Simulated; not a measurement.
## BP (F-43m): V_B, q = +1

One charge state (+1) of a vacancy in BP (F-43m), run in a cell of 54 host atoms with 1 B taken out.

Method: plane-wave PAW DFT, r2SCAN; relaxation and single points of a defect supercell at fixed charge in a uniform background.

**1. Set-up**

The cell holds 53 atoms: 26 B and 27 P. Cell: a = 9.623 Å, b = 9.623 Å, c = 9.623 Å, α = 60.0°, β = 60.0°, γ = 60.0°. It derives from BP (space group F-43m). Nearest the centre at fractional (0.667, 0.333, 0.667): P40 at 1.96 Å, P22 at 1.96 Å, P24 at 1.96 Å, P28 at 1.96 Å, B43 at 3.21 Å, B35 at 3.21 Å, B25 at 3.21 Å, B11 at 3.21 Å. The cell carries charge +1.

The host's dielectric constants go in as inputs: 9.31 for the electrons alone, 9.42 with the ions, computed on the host (DFPT, PBEsol, on the r2SCAN cell), and a cell off the functional's own equilibrium shifts the ionic part.

The cell's shortest repeat is 9.6 Å.

**2. Relaxation, r2SCAN**

Random displacements of about 0.05 Å break the site symmetry at the start, so that the relaxation can reach a distorted minimum if there is one. Forces are taken on a 2×2×2 shifted mesh. The cell holds 1 electron fewer than the neutral one, with a uniform background that keeps it neutral on the whole.

File qp1.relax/input.yaml:

```yaml
crystal:
  lattice:
    - [0.0, 6.8048027, 6.8048027]
    - [6.8048027, 0.0, 6.8048027]
    - [6.8048027, 6.8048027, 0.0]
  atoms:
    - { symbol: B, position: [0.0, 0.0, 0.0] }
    - { symbol: P, position: [0.25, 0.25, 0.25] }
    - { symbol: B, position: [0.0, 0.0, 0.33333333] }
    - { symbol: P, position: [0.25, 0.25, 0.58333333] }
    - { symbol: B, position: [0.0, 0.0, 0.66666667] }
    - { symbol: P, position: [0.25, 0.25, 0.91666667] }
    - { symbol: B, position: [0.0, 0.33333333, 0.0] }
    - { symbol: P, position: [0.25, 0.58333333, 0.25] }
    - { symbol: B, position: [0.0, 0.33333333, 0.33333333] }
    - { symbol: P, position: [0.25, 0.58333333, 0.58333333] }
    - { symbol: B, position: [0.0, 0.33333333, 0.66666667] }
    - { symbol: P, position: [0.25, 0.58333333, 0.91666667] }
    - { symbol: B, position: [0.0, 0.66666667, 0.0] }
    - { symbol: P, position: [0.25, 0.91666667, 0.25] }
    - { symbol: B, position: [0.0, 0.66666667, 0.33333333] }
    - { symbol: P, position: [0.25, 0.91666667, 0.58333333] }
    - { symbol: B, position: [0.0, 0.66666667, 0.66666667] }
    - { symbol: P, position: [0.25, 0.91666667, 0.91666667] }
    - { symbol: B, position: [0.33333333, 0.0, 0.0] }
    - { symbol: P, position: [0.58333333, 0.25, 0.25] }
    - { symbol: B, position: [0.33333333, 0.0, 0.33333333] }
    - { symbol: P, position: [0.58333333, 0.25, 0.58333333] }
    - { symbol: B, position: [0.33333333, 0.0, 0.66666667] }
    - { symbol: P, position: [0.58333333, 0.25, 0.91666667] }
    - { symbol: B, position: [0.33333333, 0.33333333, 0.0] }
    - { symbol: P, position: [0.58333333, 0.58333333, 0.25] }
    - { symbol: B, position: [0.33333333, 0.33333333, 0.33333333] }
    - { symbol: P, position: [0.58333333, 0.58333333, 0.58333333] }
    - { symbol: B, position: [0.33333333, 0.33333333, 0.66666667] }
    - { symbol: P, position: [0.58333333, 0.58333333, 0.91666667] }
    - { symbol: B, position: [0.33333333, 0.66666667, 0.0] }
    - { symbol: P, position: [0.58333333, 0.91666667, 0.25] }
    - { symbol: B, position: [0.33333333, 0.66666667, 0.33333333] }
    - { symbol: P, position: [0.58333333, 0.91666667, 0.58333333] }
    - { symbol: B, position: [0.33333333, 0.66666667, 0.66666667] }
    - { symbol: P, position: [0.58333333, 0.91666667, 0.91666667] }
    - { symbol: B, position: [0.66666667, 0.0, 0.0] }
    - { symbol: P, position: [0.91666667, 0.25, 0.25] }
    - { symbol: B, position: [0.66666667, 0.0, 0.33333333] }
    - { symbol: P, position: [0.91666667, 0.25, 0.58333333] }
    - { symbol: B, position: [0.66666667, 0.0, 0.66666667] }
    - { symbol: P, position: [0.91666667, 0.25, 0.91666667] }
    - { symbol: B, position: [0.66666667, 0.33333333, 0.0] }
    - { symbol: P, position: [0.91666667, 0.58333333, 0.25] }
    - { symbol: B, position: [0.66666667, 0.33333333, 0.33333333] }
    - { symbol: P, position: [0.91666667, 0.58333333, 0.58333333] }
    - { symbol: P, position: [0.91666667, 0.58333333, 0.91666667] }
    - { symbol: B, position: [0.66666667, 0.66666667, 0.0] }
    - { symbol: P, position: [0.91666667, 0.91666667, 0.25] }
    - { symbol: B, position: [0.66666667, 0.66666667, 0.33333333] }
    - { symbol: P, position: [0.91666667, 0.91666667, 0.58333333] }
    - { symbol: B, position: [0.66666667, 0.66666667, 0.66666667] }
    - { symbol: P, position: [0.91666667, 0.91666667, 0.91666667] }
  host:
    repeats: [3, 3, 3]
    atoms:
      - { symbol: B, position: [0.0, 0.0, 0.0] }
      - { symbol: P, position: [0.75, 0.75, 0.75] }
total_charge: 1
basis:
  ecutwfc: 500
  xc_grid: 2
hamiltonian:
  xc: r2scan
kpoints:
  mp_grid: { grid: [2, 2, 2], shift: [0.5, 0.5, 0.5] }
scf:
  occupations: { method: fixed }
  max_iter: 80
output:
  forces: true
  charged_corrections:
    epsilon: 9.31
    static_epsilon: 9.42
    defect_position: [0.666667, 0.333333, 0.666667]
relax:
  f_tol: 0.02
  max_steps: 80
  random_displacement: { amplitude: 0.05, seed: 2560 }
checkpoint:
  write: "../qp1.relax.run"
  compress: false
  write_wavefunctions: true
  write_every: 100000
```

Started as:

```bash
$ dft run input.yaml --threads 4 --pin off --max-ram 7536MiB --backend cpu --events-out ev --progress --plain --runs-dir out
```

Numbers of over 12 decimals in the logs are rounded to 6 here.

The program printed:

```text
[... repeated set-up lines and file paths are left out, and long positions are rounded to six places ...]
Engine: dft, aarch64-unknown-linux-gnu
Pseudopotentials: kind: paw
Pseudopotential: B, paw, valence charge 3, recommended cutoff 500 eV (meta_gga), B.paw
Pseudopotential: P, paw, valence charge 5, recommended cutoff 500 eV (meta_gga), P.paw
Functional definition: r2SCAN
  parameter k0 = 0.174
  parameter k1 = 0.065
  parameter a1 = 4.9479
  exchange = r2scan_x(k0 = k0, k1 = k1, a1 = a1)
  correlation = r2scan_c
Crystal: 53 atoms, lattice volume = 630.197 Å³
Basis set: ecut = 500 eV, 16049 PW (Γ), exchange–correlation on 144×144×144 points (8 copies of the dense FFT grid, shifted against one another)
Bands: 159, of which v1, the nominal top of the filled ones, is band 106 counted from 1 (105 counted from 0)
Symmetry: 1 space group operations
k-points: 4 of 8 (time reversal used)
Non-local potential: B, projectors of the file, l = 0: 2, l = 1: 2, l = 2: 1
Non-local potential: P, projectors of the file, l = 0: 2, l = 1: 2, l = 2: 2
PAW form: soft (Blöchl's): semilocal exchange-correlation on the pseudo side does not see the compensation charge
PAW frozen core: B, regenerated for the run's functional (the file was generated under x = pbe(κ = 0.804, μ = 0.219515), c = pbe(β = 0.066725))
PAW frozen core: P, regenerated for the run's functional (the file was generated under x = pbe(κ = 0.804, μ = 0.219515), c = pbe(β = 0.066725))
PAW one-centre angular grid: B, 302 points (default); XC on 160 Gauss nodes
PAW one-centre angular grid: P, 302 points (default); XC on 160 Gauss nodes
Initial density: superposition of atomic densities (neutral atoms scaled as one to the charged cell's electrons: chi_scale 0, normalization atom), corrected by the library's trained network
Initial wavefunctions: pseudopotential atomic-orbital guess
Functional: x = r2scan, c = r2scan; τ floored in thin density (d = 2e-4 eV/Å³)
SCF iter   1: F=—  HF=-24597.203848 eV  |F-HF|=—  |Δ(HF+E_count)|=         —  Δρ=8.47e-3  dr2=1.84e0  dr2_τ=3.35e0  ethr=1.77e-3  ⟨swp⟩=5.0  Hψ=2253  notcnv=0  defer=204
preconditioner: auto → Resta (q_TF=auto, 2.275 Å⁻¹)  ε∞=4.6  [insulator: Δε(μ)=0.214 eV  Ē_g=11.323 eV  n_scr=136 (ndim 8)  ℏωp=21.5 eV  f_vac=0.000  ε∞_Penn≈4.6]
SCF iter   2: F=—  HF=-24597.731447 eV  |F-HF|=—  |Δ(HF+E_count)|=   5.28e-1  Δρ=4.09e-3  dr2=1.43e-1  dr2_τ=4.30e-3  ethr=8.66e-4  ⟨swp⟩=3.8  Hψ=968  notcnv=0  defer=199
SCF iter   3: F=—  HF=-24597.712057 eV  |F-HF|=—  |Δ(HF+E_count)|=   1.94e-2  Δρ=1.55e-3  dr2=1.20e-2  dr2_τ=4.51e-4  ethr=6.74e-5  ⟨swp⟩=4.0  Hψ=969  notcnv=0  defer=204
SCF iter   4: F=—  HF=-24597.711690 eV  |F-HF|=—  |Δ(HF+E_count)|=   3.67e-4  Δρ=2.87e-4  dr2=4.74e-4  dr2_τ=3.45e-5  ethr=5.67e-6  ⟨swp⟩=2.5  Hψ=714  notcnv=0  defer=204
SCF iter   5: F=—  HF=-24597.711567 eV  |F-HF|=—  |Δ(HF+E_count)|=   1.24e-4  Δρ=6.54e-5  dr2=3.28e-5  dr2_τ=1.97e-6  ethr=2.24e-7  ⟨swp⟩=2.2  Hψ=1024  notcnv=0  defer=204
SCF iter   6: F=-24597.711573 eV  HF=-24597.711575 eV  |F-HF|=1.75e-6  |Δ(HF+E_count)|=   8.53e-6  Δρ=1.97e-5  dr2=4.24e-6  dr2_τ=1.68e-7  ethr=4.72e-9  ⟨swp⟩=5.2  Hψ=1887  notcnv=0
SCF 1 converged in 6 iterations: F = -24597.711573 eV  dr2 = 4.24e-6
  greatest PAW one-centre occupation: 0.789 electrons in one spin orbital (limit 2), on the P atom at site 21 (counted from 0), in its partial waves of l = 0
relax step   1: F+E_penalty+E_count = -24597.71157329 eV  Δ(F+E_penalty+E_count) = +0.000e0 eV  max|allowed force component| = 1.725e0 eV/Å  Δτ_max = 0.0000 Å  (6 SCF iters, dr2 threshold 1.00e-5 eV, accepted)
[... the SCF cycles and remarks between the steps are left out from here to the last step ...]
relax step   2: F+E_penalty+E_count = -24598.90942120 eV  Δ(F+E_penalty+E_count) = -1.198e0 eV  max|allowed force component| = 8.681e-1 eV/Å  Δτ_max = 0.1088 Å  (5 SCF iters, dr2 threshold 1.00e-4 eV, accepted)
relax step   3: F+E_penalty+E_count = -24599.26170506 eV  Δ(F+E_penalty+E_count) = -3.523e-1 eV  max|allowed force component| = 5.448e-2 eV/Å  Δτ_max = 0.0520 Å  (5 SCF iters, dr2 threshold 4.71e-5 eV, accepted)
relax step   4: F+E_penalty+E_count = -24599.26289732 eV  Δ(F+E_penalty+E_count) = -1.192e-3 eV  max|allowed force component| = 4.506e-2 eV/Å  Δτ_max = 0.0203 Å  (5 SCF iters, accepted)
relax step   5: F+E_penalty+E_count = -24599.26319443 eV  Δ(F+E_penalty+E_count) = -2.971e-4 eV  max|allowed force component| = 3.545e-2 eV/Å  Δτ_max = 0.0183 Å  (6 SCF iters, accepted)
relax step   6: F+E_penalty+E_count = -24599.26246988 eV  Δ(F+E_penalty+E_count) = +7.245e-4 eV  max|allowed force component| = 6.691e-2 eV/Å  Δτ_max = 0.0185 Å  (4 SCF iters, dr2 threshold 7.78e-7 eV, rejected (line search))
SCF iter   1: F=—  HF=-24599.263416 eV  |F-HF|=—  |Δ(HF+E_count)|=         —  Δρ=4.19e-4  dr2=1.05e-3  dr2_τ=7.57e-4  ethr=4.67e-6  ⟨swp⟩=6.0  Hψ=1308  notcnv=0  defer=204
SCF iter   2: F=—  HF=-24599.264096 eV  |F-HF|=—  |Δ(HF+E_count)|=   6.80e-4  Δρ=2.27e-4  dr2=2.06e-4  dr2_τ=3.64e-6  ethr=4.98e-7  ⟨swp⟩=2.2  Hψ=1015  notcnv=0  defer=204
SCF iter   3: F=—  HF=-24599.264144 eV  |F-HF|=—  |Δ(HF+E_count)|=   4.78e-5  Δρ=5.07e-5  dr2=9.95e-6  dr2_τ=3.22e-7  ethr=9.72e-8  ⟨swp⟩=2.0  Hψ=791  notcnv=0  defer=204
SCF iter   4: F=—  HF=-24599.263914 eV  |F-HF|=—  |Δ(HF+E_count)|=   2.30e-4  Δρ=8.14e-6  dr2=6.21e-7  dr2_τ=2.64e-8  ethr=4.69e-9  ⟨swp⟩=2.8  Hψ=845  notcnv=0  defer=204
SCF iter   5: F=-24599.263914 eV  HF=-24599.263914 eV  |F-HF|=1.83e-8  |Δ(HF+E_count)|=   2.03e-7  Δρ=2.98e-6  dr2=7.47e-8  dr2_τ=2.33e-9  ethr=4.72e-11  ⟨swp⟩=6.0  Hψ=2096  notcnv=0
SCF 7 converged in 5 iterations: F = -24599.263914 eV  dr2 = 7.47e-8
relax step   7: F+E_penalty+E_count = -24599.26391390 eV  Δ(F+E_penalty+E_count) = -7.195e-4 eV  max|allowed force component| = 1.661e-2 eV/Å  Δτ_max = 0.0090 Å  (5 SCF iters, accepted)
NSCF: frozen V_eff on 4 k-points
the band table was solved once a step of the walk had ended and its energy, with any forces and stress, was formed, with the checks that follow a solve (3783 applications of the Hamiltonian). They found nothing against the state; [...]
iter 1 solved again at ethr=3.53e-11 eV; its pass at ethr=3.10e-3 eV (dr2=7.48e-8 eV) is discarded
SCF iter   1: F=—  HF=-24599.263914 eV  |F-HF|=—  |Δ(HF+E_count)|=         —  Δρ=2.98e-6  dr2=7.47e-8  dr2_τ=2.33e-9  ethr=3.53e-11  ⟨swp⟩=1.0  Hψ=1768  notcnv=0
SCF iter   2: F=-24599.263914 eV  HF=-24599.263914 eV  |F-HF|=1.97e-8  |Δ(HF+E_count)|=   2.44e-8  Δρ=1.80e-6  dr2=2.09e-8  dr2_τ=3.40e-10  ethr=3.53e-11  ⟨swp⟩=4.8  Hψ=1500  notcnv=0
SCF 8 converged in 2 iterations: F = -24599.263914 eV  dr2 = 2.09e-8
NSCF: frozen V_eff on 4 k-points
the band table was solved once a step of the walk had ended and its energy, with any forces and stress, was formed, with the checks that follow a solve (2415 applications of the Hamiltonian). They found nothing against the state; [...]
SCF converged after 2 iterations
Free energy (F): -24599.263914 eV
Harris-Foulkes:  -24599.263914 eV  (|F-HF|=1.97e-8)
Internal energy: -24599.263914 eV  (E = F + TS)
E sigma→0 (E₀):  -24599.263914 eV
Fermi energy:    9.163867 eV
--- Per-component energies (eV) ---
  E_band       = 471.155368
  E_kinetic    = 3201.169967
  E_local      = -1884.891849  (includes V_loc(G=0)·N_el)
  E_nonlocal   = 1179.848624
  E_hartree    = 491.388281
  E_xc         = -2411.304741
  E_vxc        = -2854.923754  (∫ρ·V_xc dr)
  E_paw        = -17626.568552  (= ΣΔE_a)
  E_vpaw       = -283.406306  (= ΣTr[D̂ρ^β])
  E_aug_tail   = -0.000024  (compensation charges beyond the density's cutoff)
  E_vtau       = 130.582319  (kinetic-family band-sum trace: ∫τ·v_τ [+ j·A + Jᵃ·Aᵃ] dr)
  E_ewald      = -7545.973387
  E_core_change = -2.932232  (= ΣΔE_core)
  E_smearing   = -0.000000  (= −TS)
  E_closure    = -0.000000  (closes the sum)
  E_deformation_potential = 16.042348  (in the stress; not in F)
  Σ components = -24599.263914   (vs F -24599.263914, Δ=0.00e0)
--- Forces (eV/Å), atoms counted from 1 ---
  atom   1  B      0.00234263     0.00254075     0.00196669
  atom   2  P      0.00027433     0.00159066    -0.00535488
  [... 8 atoms left out ...]
  atom  11  B     -0.00091785     0.00089605    -0.00192443
  [... 10 atoms left out ...]
  atom  22  P      0.00453732     0.00802095     0.01453955
  [... 1 atom left out ...]
  atom  24  P     -0.01598218    -0.01014090     0.00233604
  atom  25  B      0.00219153    -0.00004618     0.00245416
  [... 2 atoms left out ...]
  atom  28  P      0.00418422     0.00204954    -0.00747132
  [... 6 atoms left out ...]
  atom  35  B     -0.00281424     0.00479500     0.00229216
  [... 1 atom left out ...]
  atom  37  B      0.00350959    -0.00264815     0.00060020
  [... 2 atoms left out ...]
  atom  40  P      0.00733372    -0.01366488     0.00147894
  [... 2 atoms left out ...]
  atom  43  B      0.00187934     0.00154621     0.00100530
  [... 8 atoms left out ...]
  atom  52  B     -0.00479624    -0.00093518    -0.00066174
  [... 1 atom left out ...]
  max |Σ_I F_I| component: 2.84e-3 eV/Å
--- Charged-cell corrections in eV (Makov–Payne, q = +1.000 e, ε = 9.420) ---
  F (periodic)     = -24599.263914  (uncorrected; the corrections below are reported, never added to it)
  E_corr1          = +0.257485  (monopole, q²α_M/2εL)
  F Makov-Payne    = -24599.006429  (F + E_corr1; no measured alignment; for a localised charge, not one spread in a band: unchecked)
  no potential alignment in this run, which stands beside a crystal: run the host's input off dft write-host-input, and read the two finished runs by dft place-levels (neither reads a slab, a wire or a sheet, whose cell leaves a vacuum)
--- Band table (eV) ---
  k-point 0: bands = ["-7.0347", "-6.0156", "-5.3827", "-5.3822", [... 151 left out ...] "15.0331", "15.4124", "15.4127", "15.4136"]
  k-point 1: bands = ["-6.6966", "-6.3498", "-5.9953", "-5.6995", [... 151 left out ...] "15.3455", "15.4286", "15.4640", "15.5018"]
  [... further k-points left out ...]
--- Relaxed structure (7 steps of the walk, 6 accepted, 0 SCFs on fresh bases) ---
  F+E_penalty+E_count = -24599.26391390 eV   max|allowed force component| = 1.661e-2 eV/Å
  atoms:
    - { symbol: B, position: [0.000357, -0.000214, 0.000715] }
    - { symbol: P, position: [0.251375, 0.248823, 0.251677] }
    [... 8 atoms left out ...]
    - { symbol: B, position: [-0.001766, 0.334074, 0.668507] }
    [... 10 atoms left out ...]
    - { symbol: P, position: [0.578965, 0.244924, 0.579345] }
    [... 1 atom left out ...]
    - { symbol: P, position: [0.581088, 0.247092, 0.926388] }
    - { symbol: B, position: [0.334152, 0.334069, -0.001698] }
    [... 2 atoms left out ...]
    - { symbol: P, position: [0.581215, 0.591770, 0.581456] }
    [... 6 atoms left out ...]
    - { symbol: B, position: [0.334155, 0.663879, 0.668470] }
    [... 1 atom left out ...]
    - { symbol: B, position: [0.668130, 0.000113, -0.001677] }
    [... 2 atoms left out ...]
    - { symbol: P, position: [0.925954, 0.247014, 0.581502] }
    [... 2 atoms left out ...]
    - { symbol: B, position: [0.668151, 0.334128, -0.001449] }
    [... 8 atoms left out ...]
    - { symbol: B, position: [0.668177, 0.664185, 0.668472] }
    [... 1 atom left out ...]
```

Run time: 2.4 min. Hardware: 4 threads of Arm Neoverse V2, shared host; peak memory 2.8 GiB.

Relaxation path:

```tsv
step	energy less that of the first step (eV)	largest force component (eV/Å)
1	0.0000	1.7249
2	-1.1978	0.8681
3	-1.5501	0.0545
4	-1.5513	0.0451
5	-1.5516	0.0355
6	-1.5509	0.0669
7	-1.5523	0.0166
```

Relaxation step 6 was tried and not accepted.

The atoms that moved most (Å, from the sites as typed, ahead of the random displacement, the mean shift of all atoms taken out):

```tsv
atom	dx	dy	dz	length
P22	-0.064	-0.065	-0.065	0.112
P24	0.044	0.043	-0.035	0.071
P40	-0.035	0.043	0.042	0.070
P28	0.042	-0.035	0.043	0.069
B5	0.010	-0.009	-0.014	0.020
B35	-0.009	0.010	-0.014	0.020
B50	-0.014	0.010	-0.009	0.020
B25	-0.009	-0.014	0.010	0.019
```

The largest force component ends at 0.0166 eV/Å, within the tolerance of 0.02 eV/Å. The energy fell by 1.55 eV, counted from the randomly displaced start.

The atoms nearest to the centre after the run:

```tsv
atom	distance (Å)
P28	2.031
P40	2.037
P24	2.041
P22	2.070
B50	3.189
B35	3.190
B9	3.192
B45	3.195
B25	3.196
B29	3.196
B5	3.197
B37	3.199
B41	3.200
B52	3.200
B11	3.203
B43	3.205
```

(Part 1 of 2 ends here.)

[Logs are printed without paths, hosts, clocks, repeated set-up lines and the standing remarks that a program may print on its own settings, such as how far it seeks lower states.]

[Hosts, paths, dates, database ids (printed as entryN), source tags and the programs' standing remarks are cut or masked in the printed files.]

[A defect's name tells the site on which it was built; relaxed atoms can leave that site.]

[For some hosts the program warned that the k-mesh of the response run may be too coarse for force constants and the static dielectric constant; such warnings are not shown here.]
